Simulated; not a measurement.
# I_O in SrO (Fm-3m), charge +1

Wanted: the geometry of I_O at charge +1 in SrO (Fm-3m), and the states that it brings. We take a cell of 54 host atoms with 1 O taken out and 1 I put in.

Method: plane-wave PAW DFT, r2SCAN; relaxation and single points of a defect supercell at fixed charge in a uniform background.

**1. The structure**

The cell holds 54 atoms: 27 Sr, 26 O and 1 I. Its edges and angles: a = 10.947 Å, b = 10.947 Å, c = 10.947 Å, α = 60.0°, β = 60.0°, γ = 60.0°. It derives from SrO (space group Fm-3m). Nearest the centre at fractional (0.667, 0.667, 0.333): I52 at 0.00 Å, Sr27 at 2.58 Å, Sr33 at 2.58 Å, Sr31 at 2.58 Å, Sr43 at 2.58 Å, Sr45 at 2.58 Å, Sr49 at 2.58 Å, O46 at 3.65 Å. The cell carries charge +1.

The host's dielectric constants go in as inputs: 3.86 for the electrons alone, 21.43 with the ions, computed on the host (DFPT, PBEsol, on the r2SCAN cell), and a cell off the functional's own equilibrium shifts the ionic part.

The cell's shortest repeat is 10.9 Å.

**2. Relaxation, r2SCAN**

Random displacements of about 0.05 Å break the site symmetry at the start, so that the relaxation can reach a distorted minimum if there is one. Forces are taken at one point at (¼, ¼, ¼). The cell holds 1 electron fewer than the neutral one, with a uniform background that keeps it neutral on the whole.

Contents of qp1.relax/input.yaml:

```yaml
crystal:
  lattice:
    - [0.0, 7.74040792, 7.74040792]
    - [7.74040792, 0.0, 7.74040792]
    - [7.74040792, 7.74040792, 0.0]
  atoms:
    - { symbol: Sr, position: [0.16666667, 0.16666667, 0.16666667] }
    - { symbol: O, position: [0.0, 0.0, 0.0] }
    - { symbol: Sr, position: [0.16666667, 0.16666667, 0.5] }
    - { symbol: O, position: [0.0, 0.0, 0.33333333] }
    - { symbol: Sr, position: [0.16666667, 0.16666667, 0.83333333] }
    - { symbol: O, position: [0.0, 0.0, 0.66666667] }
    - { symbol: Sr, position: [0.16666667, 0.5, 0.16666667] }
    - { symbol: O, position: [0.0, 0.33333333, 0.0] }
    - { symbol: Sr, position: [0.16666667, 0.5, 0.5] }
    - { symbol: O, position: [0.0, 0.33333333, 0.33333333] }
    - { symbol: Sr, position: [0.16666667, 0.5, 0.83333333] }
    - { symbol: O, position: [0.0, 0.33333333, 0.66666667] }
    - { symbol: Sr, position: [0.16666667, 0.83333333, 0.16666667] }
    - { symbol: O, position: [0.0, 0.66666667, 0.0] }
    - { symbol: Sr, position: [0.16666667, 0.83333333, 0.5] }
    - { symbol: O, position: [0.0, 0.66666667, 0.33333333] }
    - { symbol: Sr, position: [0.16666667, 0.83333333, 0.83333333] }
    - { symbol: O, position: [0.0, 0.66666667, 0.66666667] }
    - { symbol: Sr, position: [0.5, 0.16666667, 0.16666667] }
    - { symbol: O, position: [0.33333333, 0.0, 0.0] }
    - { symbol: Sr, position: [0.5, 0.16666667, 0.5] }
    - { symbol: O, position: [0.33333333, 0.0, 0.33333333] }
    - { symbol: Sr, position: [0.5, 0.16666667, 0.83333333] }
    - { symbol: O, position: [0.33333333, 0.0, 0.66666667] }
    - { symbol: Sr, position: [0.5, 0.5, 0.16666667] }
    - { symbol: O, position: [0.33333333, 0.33333333, 0.0] }
    - { symbol: Sr, position: [0.5, 0.5, 0.5] }
    - { symbol: O, position: [0.33333333, 0.33333333, 0.33333333] }
    - { symbol: Sr, position: [0.5, 0.5, 0.83333333] }
    - { symbol: O, position: [0.33333333, 0.33333333, 0.66666667] }
    - { symbol: Sr, position: [0.5, 0.83333333, 0.16666667] }
    - { symbol: O, position: [0.33333333, 0.66666667, 0.0] }
    - { symbol: Sr, position: [0.5, 0.83333333, 0.5] }
    - { symbol: O, position: [0.33333333, 0.66666667, 0.33333333] }
    - { symbol: Sr, position: [0.5, 0.83333333, 0.83333333] }
    - { symbol: O, position: [0.33333333, 0.66666667, 0.66666667] }
    - { symbol: Sr, position: [0.83333333, 0.16666667, 0.16666667] }
    - { symbol: O, position: [0.66666667, 0.0, 0.0] }
    - { symbol: Sr, position: [0.83333333, 0.16666667, 0.5] }
    - { symbol: O, position: [0.66666667, 0.0, 0.33333333] }
    - { symbol: Sr, position: [0.83333333, 0.16666667, 0.83333333] }
    - { symbol: O, position: [0.66666667, 0.0, 0.66666667] }
    - { symbol: Sr, position: [0.83333333, 0.5, 0.16666667] }
    - { symbol: O, position: [0.66666667, 0.33333333, 0.0] }
    - { symbol: Sr, position: [0.83333333, 0.5, 0.5] }
    - { symbol: O, position: [0.66666667, 0.33333333, 0.33333333] }
    - { symbol: Sr, position: [0.83333333, 0.5, 0.83333333] }
    - { symbol: O, position: [0.66666667, 0.33333333, 0.66666667] }
    - { symbol: Sr, position: [0.83333333, 0.83333333, 0.16666667] }
    - { symbol: O, position: [0.66666667, 0.66666667, 0.0] }
    - { symbol: Sr, position: [0.83333333, 0.83333333, 0.5] }
    - { symbol: I, position: [0.66666667, 0.66666667, 0.33333333] }
    - { symbol: Sr, position: [0.83333333, 0.83333333, 0.83333333] }
    - { symbol: O, position: [0.66666667, 0.66666667, 0.66666667] }
  host:
    repeats: [3, 3, 3]
    atoms:
      - { symbol: Sr, position: [0.5, 0.5, 0.5] }
      - { symbol: O, position: [0.0, 0.0, 0.0] }
total_charge: 1
basis:
  ecutwfc: 500
  xc_grid: 2
hamiltonian:
  xc: r2scan
  pseudopotentials: { kind: paw, paw: { folder: soft_1 } }
kpoints:
  mp_grid: { grid: [1, 1, 1], shift: [0.25, 0.25, 0.25] }
scf:
  occupations: { method: fixed }
  max_iter: 100
output:
  forces: true
  charged_corrections:
    epsilon: 3.86
    static_epsilon: 21.43
    defect_position: [0.666667, 0.666667, 0.333333]
relax:
  f_tol: 0.02
  max_steps: 80
  random_displacement: { amplitude: 0.05, seed: 5676 }
checkpoint:
  write: "../qp1.relax.run"
  compress: false
  write_wavefunctions: true
  write_every: 100000
```

Launch:

```bash
$ dft run input.yaml --threads 4 --pin off --max-ram 15073MiB --backend cpu --events-out ev --progress --plain --runs-dir out
```

Numbers of over 12 decimals in the logs are rounded to 6 here.

Output:

```text
[... repeated set-up lines and file paths are left out, and long positions are rounded to six places ...]
Engine: dft, x86_64-unknown-linux-gnu
Pseudopotentials: kind: paw
Pseudopotential: Sr, paw, valence charge 10, recommended cutoff 500 eV (meta_gga), soft_1/Sr.paw
Pseudopotential: O, paw, valence charge 6, recommended cutoff 500 eV (meta_gga), soft_1/O.paw
Pseudopotential: I, paw, valence charge 17, recommended cutoff 500 eV (meta_gga), soft_1/I.paw
Functional definition: r2SCAN
  parameter k0 = 0.174
  parameter k1 = 0.065
  parameter a1 = 4.9479
  exchange = r2scan_x(k0 = k0, k1 = k1, a1 = a1)
  correlation = r2scan_c
Crystal: 54 atoms, lattice volume = 927.516 Å³
Basis set: ecut = 500 eV, 23505 PW (Γ), exchange–correlation on 160×160×160 points (8 copies of the dense FFT grid, shifted against one another)
Bands: 275, of which v1, the nominal top of the filled ones, is band 221 counted from 1 (220 counted from 0)
Symmetry: 1 space group operations
k-points: 1
Non-local potential: Sr, projectors of the file, l = 0: 3, l = 1: 2, l = 2: 2
Non-local potential: O, projectors of the file, l = 0: 2, l = 1: 2, l = 2: 1
Non-local potential: I, projectors of the file, l = 0: 2, l = 1: 2, l = 2: 2, l = 3: 1
PAW form: soft (Blöchl's): semilocal exchange-correlation on the pseudo side does not see the compensation charge
PAW frozen core: Sr, regenerated for the run's functional (the file was generated under x = pbe(κ = 0.804, μ = 0.219515), c = pbe(β = 0.066725))
PAW frozen core: O, regenerated for the run's functional (the file was generated under x = pbe(κ = 0.804, μ = 0.219515), c = pbe(β = 0.066725))
PAW frozen core: I, regenerated for the run's functional (the file was generated under x = pbe(κ = 0.804, μ = 0.219515), c = pbe(β = 0.066725))
PAW one-centre angular grid: Sr, 302 points (default); XC on 160 Gauss nodes
PAW one-centre angular grid: O, 302 points (default); XC on 160 Gauss nodes
PAW one-centre angular grid: I, 590 points (default); XC on 160 Gauss nodes
Initial density: superposition of atomic densities (chi_scale 0.1, normalization cell, long waves kept (reshape's long-wave potential 0.03 eV rms))
Initial wavefunctions: pseudopotential atomic-orbital guess
Functional: x = r2scan, c = r2scan; τ floored in thin density (d = 2e-4 eV/Å³)
SCF iter   1: F=—  HF=-118391.394904 eV  |F-HF|=—  |Δ(HF+E_count)|=         —  Δρ=7.14e-2  dr2=3.94e1  dr2_τ=2.01e0  ethr=3.10e-3  ⟨swp⟩=10.0  Hψ=1381  notcnv=0  defer=51
preconditioner: auto → Resta (q_TF=auto, 2.411 Å⁻¹)  ε∞=3.2  [insulator: Δε(μ)=2.654 eV  Ē_g=15.940 eV  n_scr=228 (ndim 8)  ℏωp=23.7 eV  f_vac=0.000  ε∞_Penn≈3.2]
SCF iter   2: F=—  HF=-118390.083438 eV  |F-HF|=—  |Δ(HF+E_count)|=    1.31e0  Δρ=2.92e-2  dr2=1.07e1  dr2_τ=1.17e0  ethr=3.10e-3  ⟨swp⟩=6.0  Hψ=691  notcnv=0  defer=51
SCF iter   3: F=—  HF=-118389.769093 eV  |F-HF|=—  |Δ(HF+E_count)|=   3.14e-1  Δρ=1.61e-2  dr2=2.46e0  dr2_τ=1.71e-1  ethr=2.42e-3  ⟨swp⟩=3.0  Hψ=315  notcnv=0  defer=51
SCF iter   4: F=—  HF=-118390.382522 eV  |F-HF|=—  |Δ(HF+E_count)|=   6.13e-1  Δρ=6.73e-3  dr2=5.14e-1  dr2_τ=2.12e-2  ethr=5.58e-4  ⟨swp⟩=4.0  Hψ=384  notcnv=0  defer=52
SCF iter   5: F=—  HF=-118390.416155 eV  |F-HF|=—  |Δ(HF+E_count)|=   3.36e-2  Δρ=2.34e-3  dr2=5.01e-2  dr2_τ=3.68e-3  ethr=1.16e-4  ⟨swp⟩=5.0  Hψ=459  notcnv=0  defer=52
SCF iter   6: F=—  HF=-118390.412169 eV  |F-HF|=—  |Δ(HF+E_count)|=   3.99e-3  Δρ=5.04e-4  dr2=2.83e-3  dr2_τ=2.06e-4  ethr=1.13e-5  ⟨swp⟩=5.0  Hψ=522  notcnv=0  defer=52
SCF iter   7: F=—  HF=-118390.414265 eV  |F-HF|=—  |Δ(HF+E_count)|=   2.10e-3  Δρ=1.63e-4  dr2=1.58e-4  dr2_τ=2.44e-5  ethr=6.41e-7  ⟨swp⟩=3.0  Hψ=453  notcnv=0  defer=52
SCF iter   8: F=—  HF=-118390.414351 eV  |F-HF|=—  |Δ(HF+E_count)|=   8.52e-5  Δρ=5.03e-5  dr2=1.85e-5  dr2_τ=1.91e-6  ethr=3.57e-8  ⟨swp⟩=2.0  Hψ=449  notcnv=0  defer=52
SCF iter   9: F=—  HF=-118390.414356 eV  |F-HF|=—  |Δ(HF+E_count)|=   5.78e-6  Δρ=3.97e-5  dr2=1.22e-5  dr2_τ=1.21e-6  ethr=2.26e-9  ⟨swp⟩=5.0  Hψ=1015  notcnv=0
SCF iter  10: F=-118390.414354 eV  HF=-118390.414354 eV  |F-HF|=3.92e-7  |Δ(HF+E_count)|=   2.26e-6  Δρ=8.77e-6  dr2=5.90e-7  dr2_τ=4.74e-8  ethr=2.26e-9  ⟨swp⟩=5.0  Hψ=823  notcnv=0
SCF 1 converged in 10 iterations: F = -118390.414354 eV  dr2 = 5.90e-7
  greatest PAW one-centre occupation: 0.999 electrons in one spin orbital (limit 2), on the I atom at site 51 (counted from 0), in its partial waves of l = 2
relax step   1: F+E_penalty+E_count = -118390.41435369 eV  Δ(F+E_penalty+E_count) = +0.000e0 eV  max|allowed force component| = 8.201e0 eV/Å  Δτ_max = 0.0000 Å  (10 SCF iters, dr2 threshold 1.00e-5 eV, accepted)
[... the SCF cycles and remarks between the steps are left out from here to the last step ...]
relax step   2: F+E_penalty+E_count = -118395.50617048 eV  Δ(F+E_penalty+E_count) = -5.092e0 eV  max|allowed force component| = 2.837e0 eV/Å  Δτ_max = 0.1950 Å  (6 SCF iters, dr2 threshold 1.00e-4 eV, accepted)
relax step   3: F+E_penalty+E_count = -118396.91052289 eV  Δ(F+E_penalty+E_count) = -1.404e0 eV  max|allowed force component| = 3.281e-1 eV/Å  Δτ_max = 0.1932 Å  (7 SCF iters, dr2 threshold 1.00e-4 eV, accepted)
relax step   4: F+E_penalty+E_count = -118396.92742222 eV  Δ(F+E_penalty+E_count) = -1.690e-2 eV  max|allowed force component| = 1.661e-1 eV/Å  Δτ_max = 0.0566 Å  (6 SCF iters, dr2 threshold 6.73e-6 eV, accepted)
relax step   5: F+E_penalty+E_count = -118396.96946443 eV  Δ(F+E_penalty+E_count) = -4.204e-2 eV  max|allowed force component| = 2.554e-2 eV/Å  Δτ_max = 0.0285 Å  (6 SCF iters, dr2 threshold 1.73e-6 eV, accepted)
SCF iter   1: F=—  HF=-118396.967560 eV  |F-HF|=—  |Δ(HF+E_count)|=         —  Δρ=1.42e-4  dr2=2.24e-4  dr2_τ=2.49e-3  ethr=2.85e-7  ⟨swp⟩=6.0  Hψ=710  notcnv=0  defer=52
SCF iter   2: F=—  HF=-118396.968007 eV  |F-HF|=—  |Δ(HF+E_count)|=   4.47e-4  Δρ=6.80e-5  dr2=5.36e-5  dr2_τ=3.16e-6  ethr=5.06e-8  ⟨swp⟩=2.0  Hψ=511  notcnv=0  defer=52
SCF iter   3: F=—  HF=-118396.969734 eV  |F-HF|=—  |Δ(HF+E_count)|=   1.73e-3  Δρ=2.66e-5  dr2=5.16e-6  dr2_τ=7.80e-7  ethr=1.21e-8  ⟨swp⟩=2.0  Hψ=389  notcnv=0  defer=52
SCF iter   4: F=—  HF=-118396.969734 eV  |F-HF|=—  |Δ(HF+E_count)|=   3.53e-7  Δρ=1.06e-5  dr2=7.87e-7  dr2_τ=1.07e-7  ethr=1.17e-9  ⟨swp⟩=2.0  Hψ=409  notcnv=0  defer=52
SCF iter   5: F=-118396.969734 eV  HF=-118396.969734 eV  |F-HF|=1.07e-8  |Δ(HF+E_count)|=   1.56e-7  Δρ=2.73e-6  dr2=6.07e-8  dr2_τ=8.80e-9  ethr=2.26e-11  ⟨swp⟩=3.0  Hψ=1124  notcnv=0
SCF 6 converged in 5 iterations: F = -118396.969734 eV  dr2 = 6.07e-8
relax step   6: F+E_penalty+E_count = -118396.96973415 eV  Δ(F+E_penalty+E_count) = -2.697e-4 eV  max|allowed force component| = 4.938e-3 eV/Å  Δτ_max = 0.0021 Å  (5 SCF iters, accepted)
NSCF: frozen V_eff on 1 k-points
the band table was solved once a step of the walk had ended and its energy, with any forces and stress, was formed, with the checks that follow a solve (1480 applications of the Hamiltonian). They found nothing against the state; [...]
iter 1 solved again at ethr=1.37e-11 eV; its pass at ethr=3.10e-3 eV (dr2=6.08e-8 eV) is discarded
SCF iter   1: F=—  HF=-118396.969734 eV  |F-HF|=—  |Δ(HF+E_count)|=         —  Δρ=2.73e-6  dr2=6.08e-8  dr2_τ=8.82e-9  ethr=1.37e-11  ⟨swp⟩=1.0  Hψ=766  notcnv=0
SCF iter   2: F=-118396.969734 eV  HF=-118396.969734 eV  |F-HF|=7.76e-9  |Δ(HF+E_count)|=   1.04e-8  Δρ=1.62e-6  dr2=2.35e-8  dr2_τ=1.72e-9  ethr=1.37e-11  ⟨swp⟩=4.0  Hψ=757  notcnv=0
SCF 7 converged in 2 iterations: F = -118396.969734 eV  dr2 = 2.35e-8
NSCF: frozen V_eff on 1 k-points
the band table was solved once a step of the walk had ended and its energy, with any forces and stress, was formed, with the checks that follow a solve (963 applications of the Hamiltonian). They found nothing against the state; [...]
SCF converged after 2 iterations
Free energy (F): -118396.969734 eV
Harris-Foulkes:  -118396.969734 eV  (|F-HF|=7.76e-9)
Internal energy: -118396.969734 eV  (E = F + TS)
E sigma→0 (E₀):  -118396.969734 eV
Fermi energy:    7.859560 eV
--- Per-component energies (eV) ---
  E_band       = -2127.796259
  E_kinetic    = 10955.521489
  E_local      = -25340.309104  (includes V_loc(G=0)·N_el)
  E_nonlocal   = 7742.564330
  E_hartree    = 7115.833200
  E_xc         = -6458.359875
  E_vxc        = -7462.266952  (∫ρ·V_xc dr)
  E_paw        = -82305.107522  (= ΣΔE_a)
  E_vpaw       = -2680.847449  (= ΣTr[D̂ρ^β])
  E_aug_tail   = 0.006303  (compensation charges beyond the density's cutoff)
  E_vtau       = 425.868736  (kinetic-family band-sum trace: ∫τ·v_τ [+ j·A + Jᵃ·Aᵃ] dr)
  E_ewald      = -30102.418198
  E_core_change = -4.700356  (= ΣΔE_core)
  E_smearing   = -0.000000  (= −TS)
  E_closure    = 0.000000  (closes the sum)
  E_deformation_potential = 18.971518  (in the stress; not in F)
  Σ components = -118396.969734   (vs F -118396.969734, Δ=0.00e0)
--- Forces (eV/Å), atoms counted from 1 ---
  atom   1  Sr    -0.00220346    -0.00314420    -0.00000048
  atom   2  O     -0.00077834     0.00008893    -0.00058210
  [... 24 atoms left out ...]
  atom  27  Sr    -0.00172410     0.00038287    -0.00330078
  [... 3 atoms left out ...]
  atom  31  Sr    -0.00092039    -0.00276198     0.00135143
  [... 1 atom left out ...]
  atom  33  Sr     0.00182036     0.00061744     0.00171224
  [... 2 atoms left out ...]
  atom  36  O     -0.00079527     0.00060887     0.00071860
  [... 6 atoms left out ...]
  atom  43  Sr    -0.00167099    -0.00157960    -0.00084322
  [... 1 atom left out ...]
  atom  45  Sr     0.00107852     0.00278058    -0.00009650
  [... 2 atoms left out ...]
  atom  48  O     -0.00003917    -0.00053243     0.00040823
  atom  49  Sr     0.00114803    -0.00067738     0.00150297
  [... 2 atoms left out ...]
  atom  52  I     -0.00010577     0.00054805    -0.00209449
  [... 1 atom left out ...]
  atom  54  O     -0.00105874    -0.00024395    -0.00030691
  max |Σ_I F_I| component: 6.81e-3 eV/Å
--- Charged-cell corrections in eV (Makov–Payne, q = +1.000 e, ε = 21.430) ---
  F (periodic)     = -118396.969734  (uncorrected; the corrections below are reported, never added to it)
  E_corr1          = +0.099502  (monopole, q²α_M/2εL)
  F Makov-Payne    = -118396.870232  (F + E_corr1; no measured alignment; for a localised charge, not one spread in a band: unchecked)
  no potential alignment in this run, which stands beside a crystal: run the host's input off dft write-host-input, and read the two finished runs by dft place-levels (neither reads a slab, a wire or a sheet, whose cell leaves a vacuum)
--- Band table (eV) ---
  k-point 0: bands = ["-37.3363", "-37.3363", "-37.3116", "-37.3100", [... 267 left out ...] "15.8915", "15.8918", "15.9887", "16.1631"]
--- Relaxed structure (6 steps of the walk, 6 accepted, 0 SCFs on fresh bases) ---
  F+E_penalty+E_count = -118396.96973415 eV   max|allowed force component| = 4.938e-3 eV/Å
  atoms:
    - { symbol: Sr, position: [0.166706, 0.166809, 0.167284] }
    - { symbol: O, position: [0.005015, 0.005134, -0.005432] }
    [... 24 atoms left out ...]
    - { symbol: Sr, position: [0.479015, 0.479175, 0.520596] }
    [... 3 atoms left out ...]
    - { symbol: Sr, position: [0.478937, 0.854606, 0.145144] }
    [... 1 atom left out ...]
    - { symbol: Sr, position: [0.478862, 0.854493, 0.520564] }
    [... 2 atoms left out ...]
    - { symbol: O, position: [0.331956, 0.666830, 0.667563] }
    [... 6 atoms left out ...]
    - { symbol: Sr, position: [0.854531, 0.479067, 0.145133] }
    [... 1 atom left out ...]
    - { symbol: Sr, position: [0.854396, 0.479001, 0.520518] }
    [... 2 atoms left out ...]
    - { symbol: O, position: [0.666701, 0.332103, 0.667551] }
    - { symbol: Sr, position: [0.854445, 0.854514, 0.145012] }
    [... 2 atoms left out ...]
    - { symbol: I, position: [0.666733, 0.666876, 0.332753] }
    [... 1 atom left out ...]
    - { symbol: O, position: [0.666634, 0.666778, 0.667538] }
```

Elapsed: 58 s, on 4 threads of Intel Xeon 6975P-C (Granite Rapids), shared host; peak memory 2.4 GiB.

The steps of the relaxation:

```
step  energy less that of the first step (eV)  largest force component (eV/Å)
   1                                   0.0000                          8.2011
   2                                  -5.0918                          2.8370
   3                                  -6.4962                          0.3281
   4                                  -6.5131                          0.1661
   5                                  -6.5551                          0.0255
   6                                  -6.5554                          0.0049
```

The atoms that moved most (Å, from the sites as typed, ahead of the random displacement, the mean shift of all atoms taken out):

| atom | dx | dy | dz | length |
| --- | --- | --- | --- | --- |
| Sr49 | -0.001 | -0.001 | 0.326 | 0.326 |
| Sr31 | 0.001 | -0.326 | 0.000 | 0.326 |
| Sr43 | -0.326 | 0.001 | 0.001 | 0.326 |
| Sr33 | 0.326 | -0.001 | -0.001 | 0.326 |
| Sr45 | -0.001 | 0.326 | -0.001 | 0.326 |
| Sr27 | 0.001 | 0.001 | -0.325 | 0.325 |
| O20 | 0.000 | -0.077 | 0.000 | 0.077 |
| O8 | -0.077 | -0.001 | -0.001 | 0.077 |

The largest force component ends at 0.0049 eV/Å, within the tolerance of 0.02 eV/Å. The energy fell by 6.56 eV, counted from the randomly displaced start.

Neighbours of I52 at the end:

```
atom  distance (Å)
Sr49         2.905
Sr31         2.906
Sr27         2.906
Sr45         2.906
Sr33         2.906
Sr43         2.906
 O40         3.663
 O16         3.663
 O50         3.663
 O38         3.664
 O34         3.664
 O54         3.664
 O46         3.664
 O14         3.664
 O22         3.664
 O10         3.664
```

(Continued in part 2 of 2.)

[Logs are printed without paths, hosts, clocks, repeated set-up lines and the standing remarks that a program may print on its own settings, such as how far it seeks lower states.]

[Hosts, paths, dates, database ids (printed as entryN), source tags and the programs' standing remarks are cut or masked in the printed files.]

[A defect's name tells the site on which it was built; relaxed atoms can leave that site.]

[For some hosts the program warned that the k-mesh of the response run may be too coarse for force constants and the static dielectric constant; such warnings are not shown here.]
